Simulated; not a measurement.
# Bands by layer and vacuum level of bilayer GaS, part 2 of 4

Aim: the bands that angle-resolved photoemission would see on bilayer GaS, and the vacuum level.

DFT, PBE, plane-wave PAW, default files, scalar-relativistic.

So far, gap on the k-mesh (eV): step 2 (the crystal that the slab is cut from) 1.58.

## 3. Relaxation

System of this step: GaS. The cell holds 8 atoms: 4 S and 4 Ga. Cell: a = 3.585 Å, b = 3.585 Å, c = 27.400 Å, α = 90.0°, β = 90.0°, γ = 120.0°. It derives from GaS. How the cell was made: sheets cut from a layered crystal; 2 sheets. Regions: L1, 1 atom (1 S); L2, 1 atom (1 Ga); L3, 1 atom (1 Ga); rest, 5 atoms (3 S and 2 Ga). Vacuum lies along c.

Levels and vacuum steps follow bond lengths, so the atoms are relaxed first. A dispersion term is on, which sets the spacing of the sheets.

File input.yaml:

```yaml
crystal:
  lattice:
    - [3.585, 0.0, 0.0]
    - [-1.7925, 3.104701073, 0.0]
    - [0.0, 0.0, 27.4]
  atoms:
    - { symbol: S, position: [0.333333333, 0.666666667, 0.726277372] }
    - { symbol: Ga, position: [0.666666667, 0.333333333, 0.686678832] }
    - { symbol: Ga, position: [0.666666667, 0.333333333, 0.596167883] }
    - { symbol: S, position: [0.333333333, 0.666666667, 0.556569343] }
    - { symbol: S, position: [0.666666667, 0.333333333, 0.443430657] }
    - { symbol: Ga, position: [0.333333333, 0.666666667, 0.403832117] }
    - { symbol: Ga, position: [0.333333333, 0.666666667, 0.313321168] }
    - { symbol: S, position: [0.666666667, 0.333333333, 0.273722628] }
kpoints:
  mp_grid: { grid: [6, 6, 1] }
scf:
  occupations: { method: fermi_dirac, width: 0.02 }
  n_extra_bands: 8
hamiltonian:
  xc: pbe
  pseudopotentials: { kind: paw }
  dispersion: d3bj
output:
  forces: true
  write_potential: true
  volumetric_format: []
relax:
  f_tol: 0.03
  max_steps: 45
  cell: { fix: [c, alpha, beta] }
```

On the command line:

```bash
$ dft run input.yaml --threads 4 --pin off --max-ram 8192MiB --backend cpu --events-out ev --progress --plain --runs-dir out
```

Numbers of over 12 decimals in the logs are rounded to 6 here.

The program printed:

```text
[...]
Crystal: 8 atoms, lattice volume = 304.972 Å³
Basis set: ecut = 420 eV, 5857 PW (Γ), exchange–correlation on 48×48×384 points (8 copies of the dense FFT grid, shifted against one another)
Bands: 46, of which v1, the nominal top of the filled ones, is band 38 counted from 1 (37 counted from 0)
Symmetry: 12 space group operations
[...]
k-points: 7 of 36
[...]
SCF iter   1: F=—  HF=-18747.435074 eV  |F-HF|=—  |Δ(HF+E_count)|=         —  Δρ=1.35e-3  dr2=3.70e-2  ethr=1.77e-3  ⟨swp⟩=8.0  Hψ=1347  notcnv=0
[...]
SCF iter   8: F=-18747.428499 eV  HF=-18747.428499 eV  |F-HF|=1.01e-8  |Δ(HF+E_count)|=   3.02e-7  Δρ=2.31e-6  dr2=1.54e-8  ethr=1.32e-10  ⟨swp⟩=9.4  Hψ=2343  notcnv=0
SCF 1 converged in 8 iterations: F = -18747.428499 eV  dr2 = 1.54e-8
[...]
relax step   1: F+E_penalty+E_count = -18747.42849940 eV  Δ(F+E_penalty+E_count) = +0.000e0 eV  max|allowed force component| = 2.782e-1 eV/Å  Δτ_max = 0.0000 Å  P = +0.074 GPa  Ω = 304.972 Å³  fix = [c, alpha, beta]  reactions: c -0.367 GPa  (8 SCF iters, dr2 threshold 1.00e-7 eV, accepted)
Crystal: 8 atoms, lattice volume = 305.915 Å³
[...]
iter 1 solved again at ethr=2.46e-6 eV; its pass at ethr=3.10e-3 eV (dr2=1.87e-3 eV) is discarded
[...]
SCF iter   6: F=-18747.435864 eV  HF=-18747.435864 eV  |F-HF|=1.16e-8  |Δ(HF+E_count)|=   5.35e-7  Δρ=5.82e-6  dr2=1.13e-7  ethr=1.05e-9  ⟨swp⟩=10.3  Hψ=2674  notcnv=0
SCF 2 converged in 6 iterations: F = -18747.435864 eV  dr2 = 1.13e-7
relax step   2: F+E_penalty+E_count = -18747.43586394 eV  Δ(F+E_penalty+E_count) = -7.365e-3 eV  max|allowed force component| = 3.822e-2 eV/Å  Δτ_max = 0.0229 Å  P = +0.068 GPa  Ω = 305.915 Å³  energy of the carried Pulay correction = -1.042e-4 eV  fix = [c, alpha, beta]  reactions: c +0.028 GPa  (6 SCF iters, dr2 threshold 8.00e-7 eV, accepted)
Crystal: 8 atoms, lattice volume = 306.025 Å³
Basis set: ecut = 420 eV, 5863 PW (Γ), exchange–correlation on 48×48×384 points (8 copies of the dense FFT grid, shifted against one another)
[...]
SCF iter   7: F=-18747.436095 eV  HF=-18747.436095 eV  |F-HF|=2.25e-8  |Δ(HF+E_count)|=   1.44e-7  Δρ=3.36e-6  dr2=3.54e-8  ethr=1.20e-10  ⟨swp⟩=9.7  Hψ=2495  notcnv=0
SCF 3 converged in 7 iterations: F = -18747.436095 eV  dr2 = 3.54e-8
relax step   3: F+E_penalty+E_count = -18747.43609453 eV  Δ(F+E_penalty+E_count) = -2.306e-4 eV  max|allowed force component| = 2.160e-2 eV/Å  Δτ_max = 0.0345 Å  P = +0.012 GPa  Ω = 306.025 Å³  energy of the carried Pulay correction = -1.163e-4 eV  fix = [c, alpha, beta]  reactions: c +0.014 GPa  (7 SCF iters, dr2 threshold 9.13e-8 eV, accepted)
Basis set: ecut = 420 eV, 5863 PW (Γ), exchange–correlation on 50×50×384 points (8 copies of the dense FFT grid, shifted against one another)
[...]
SCF iter   7: F=-18747.436196 eV  HF=-18747.436196 eV  |F-HF|=9.46e-9  |Δ(HF+E_count)|=   6.74e-9  Δρ=5.14e-8  dr2=4.44e-11  ethr=1.00e-12  ⟨swp⟩=6.4  Hψ=1771  notcnv=0
SCF 4 converged in 7 iterations: F = -18747.436196 eV  dr2 = 4.44e-11
relax step   4: F+E_penalty+E_count = -18747.43619611 eV  Δ(F+E_penalty+E_count) = -1.016e-4 eV  max|allowed force component| = 2.164e-2 eV/Å  Δτ_max = 0.0000 Å  P = +0.012 GPa  Ω = 306.025 Å³  fix = [c, alpha, beta]  reactions: c +0.014 GPa  stress off target by 1.13e-2 GPa on what of the cell is left free  SCF on the basis re-selected at this cell (its energy is not comparable with the rows above)  (7 SCF iters)
basis re-selected at this cell: Δ(F+E_penalty+E_count) = -1.016e-4 eV, ΔP = +0.000 GPa vs the last step (what re-selecting the basis moved, of the pressure what is left beyond the Pulay correction that the steps carried, after the strain that the cell walked since its last selection, with what the two solves' SCF thresholds leave and, on support functions, any second-order correction that the steps lacked; it is no measure of the basis error at this ecutwfc). The dense FFT grid was sized anew with the basis: this SCF ran on 25×25×192 points, the steps before it on 24×24×192, so part of this shift can come from that change (see relax.cell in the input reference). [rest of the remark cut]
WARN: The output density's exchange-correlation potential varies sharply where the density is thin. Do not read a vacuum level from v_tot or v_xc, or from such a field of the output density. On a cell that repeats whose density bears no net charge and no dipole along the vacuum's axis use v_es (v_loc + v_h of the components); under efield.dipole_correction with no amplitude use v_es + v_field, which holds any externa [...]
SCF converged after 7 iterations
Free energy (F): -18747.436196 eV
[...]
Internal energy: -18747.436196 eV  (E = F + TS)
E sigma→0 (E₀):  -18747.436196 eV
Fermi energy:    1.780810 eV
[...]
--- Forces (eV/Å), atoms counted from 1 ---
  atom   1  S      0.00000000    -0.00000000    -0.00877567
  atom   2  Ga     0.00000000     0.00000000     0.01739246
  atom   3  Ga     0.00000000     0.00000000    -0.01797878
  atom   4  S      0.00000000    -0.00000000     0.02163518
  atom   5  S      0.00000000     0.00000000    -0.02163518
  atom   6  Ga     0.00000000    -0.00000000     0.01797878
  atom   7  Ga     0.00000000    -0.00000000    -0.01739246
  atom   8  S      0.00000000     0.00000000     0.00877567
  max |Σ_I F_I| component: 1.85e-17 eV/Å
--- Stress (GPa, compression-positive) ---
        0.011328       0.000000       0.000000
        0.000000       0.011328       0.000000
        0.000000       0.000000       0.013581
  P = ⅓ Tr σ = 0.0121 GPa (0.121 kbar)
--- Band table (eV; the first three rows and the last of 7) ---
  k-point 0: bands = [... 34 lower, -0.2689, -0.2689, 0.0145, 0.7344, 2.9311, 3.3102, 4.0375, 4.1538, ... 4 higher]
  k-point 1: bands = [... 34 lower, -0.6651, -0.6106, 0.2597, 0.7046, 3.9391, 4.0610, 4.2795, 4.4325, ... 4 higher]
  k-point 2: bands = [... 34 lower, -1.2521, -1.1811, -0.0370, 0.0175, 3.0661, 3.3452, 3.5508, 3.7549, ... 4 higher]
  k-point 6: bands = [... 34 lower, -1.2222, -1.2222, -0.8276, -0.8276, 3.0204, 3.2937, 4.3184, 4.3184, ... 4 higher]
--- Relaxed structure (3 steps of the walk, 3 accepted, 1 SCFs on fresh bases) ---
  F+E_penalty+E_count = -18747.43619611 eV   max|allowed force component| = 2.164e-2 eV/Å   (the final SCF, on the basis selected at the relaxed cell)
  cell:  # Å, volume = 306.0247 Å³
    - [3.591184, 0, 0]
    - [-1.795592, 3.110057, 0]
    - [0, 0, 27.4]
  atoms:
    - { symbol: S, position: [0.333333, 0.666667, 0.725130] }
    - { symbol: Ga, position: [0.666667, 0.333333, 0.685234] }
    - { symbol: Ga, position: [0.666667, 0.333333, 0.595892] }
    - { symbol: S, position: [0.333333, 0.666667, 0.556132] }
    - { symbol: S, position: [0.666667, 0.333333, 0.443868] }
    - { symbol: Ga, position: [0.333333, 0.666667, 0.404108] }
    - { symbol: Ga, position: [0.333333, 0.666667, 0.314766] }
    - { symbol: S, position: [0.666667, 0.333333, 0.274870] }
```

Elapsed: 4.9 s, on 4 threads of INTEL XEON PLATINUM 8581C at 2.10GHz (Emerald Rapids), shared host; peak memory 0.81 GiB.

Step by step:

| step | energy less that of the first step (eV) | largest force component (eV/Å) | pressure (GPa) | volume (Å³) |
| --- | --- | --- | --- | --- |
| 1 | 0.0000 | 0.2782 | 0.07 | 304.97 |
| 2 | -0.0074 | 0.0382 | 0.07 | 305.92 |
| 3 | -0.0076 | 0.0216 | 0.01 | 306.02 |
| 4* | -0.0077 | 0.0216 | 0.01 | 306.02 |

Relaxation steps marked * repeat the geometry before them on a plane-wave basis chosen anew for their cell, so energy and pressure can jump there.

The run keeps the 12 symmetry operations that it works with, so distortions that break them were not tested.

| cell as run | before | after | change |
| --- | --- | --- | --- |
| a (Å) | 3.585 | 3.591 | +0.2 % |
| b (Å) | 3.585 | 3.591 | +0.2 % |

The atoms that moved most (Å, along periodic axes as changes of fractional coordinates times the final cell, across vacuum about the mean position):

| atom | dx | dy | dz | length |
| --- | --- | --- | --- | --- |
| Ga7 | 0.000 | 0.000 | 0.040 | 0.040 |
| Ga2 | 0.000 | 0.000 | -0.040 | 0.040 |
| S1 | 0.000 | 0.000 | -0.031 | 0.031 |
| S8 | 0.000 | 0.000 | 0.031 | 0.031 |
| S4 | 0.000 | 0.000 | -0.012 | 0.012 |
| S5 | 0.000 | 0.000 | 0.012 | 0.012 |
| Ga6 | 0.000 | 0.000 | 0.008 | 0.008 |
| Ga3 | 0.000 | 0.000 | -0.008 | 0.008 |

Final coordinates:

```cif
data_structure
_symmetry_space_group_name_H-M 'P 1'
_symmetry_Int_Tables_number 1
_cell_length_a 3.5912
_cell_length_b 3.5912
_cell_length_c 27.4000
_cell_angle_alpha 90.000
_cell_angle_beta 90.000
_cell_angle_gamma 120.000
_cell_volume 306.02
loop_
_atom_site_label
_atom_site_type_symbol
_atom_site_fract_x
_atom_site_fract_y
_atom_site_fract_z
_atom_site_occupancy
S1 S 0.33333 0.66667 0.72513 1
Ga2 Ga 0.66667 0.33333 0.68523 1
Ga3 Ga 0.66667 0.33333 0.59589 1
S4 S 0.33333 0.66667 0.55613 1
S5 S 0.66667 0.33333 0.44387 1
Ga6 Ga 0.33333 0.66667 0.40411 1
Ga7 Ga 0.33333 0.66667 0.31477 1
S8 S 0.66667 0.33333 0.27487 1
```

A gap read on the k-mesh alone can miss the band edges.

This step gave:

| Quantity | Value |
| --- | --- |
| free energy | -18747.4362 eV |
| Fermi energy | 1.781 eV |
| symmetry operations | 12 |
| pressure | 0.01208 GPa |
| gap on the k-mesh | 2.098 eV |
| ionisation potential, upper face | 5.971 eV |
| upper vacuum level less the lowest empty level (Kohn–Sham affinity) | 3.873 eV |
| ionisation potential, lower face | 5.971 eV |

The relaxation ends with a largest force component of 0.022 eV/Å.

[end of part 2 of 4]

[Logs are printed without paths, hosts, clocks, repeated set-up lines and the standing remarks that a program may print on its own settings, such as how far it seeks lower states.]

[Hosts, paths, dates, database ids (printed as entryN), source tags and the programs' standing remarks are cut or masked in the printed files.]

[Maps of the electrostatic potential energy from the program leave out the sawtooth potential of an applied field or a dipole correction, so their vacuum need not be flat; work functions include it.]
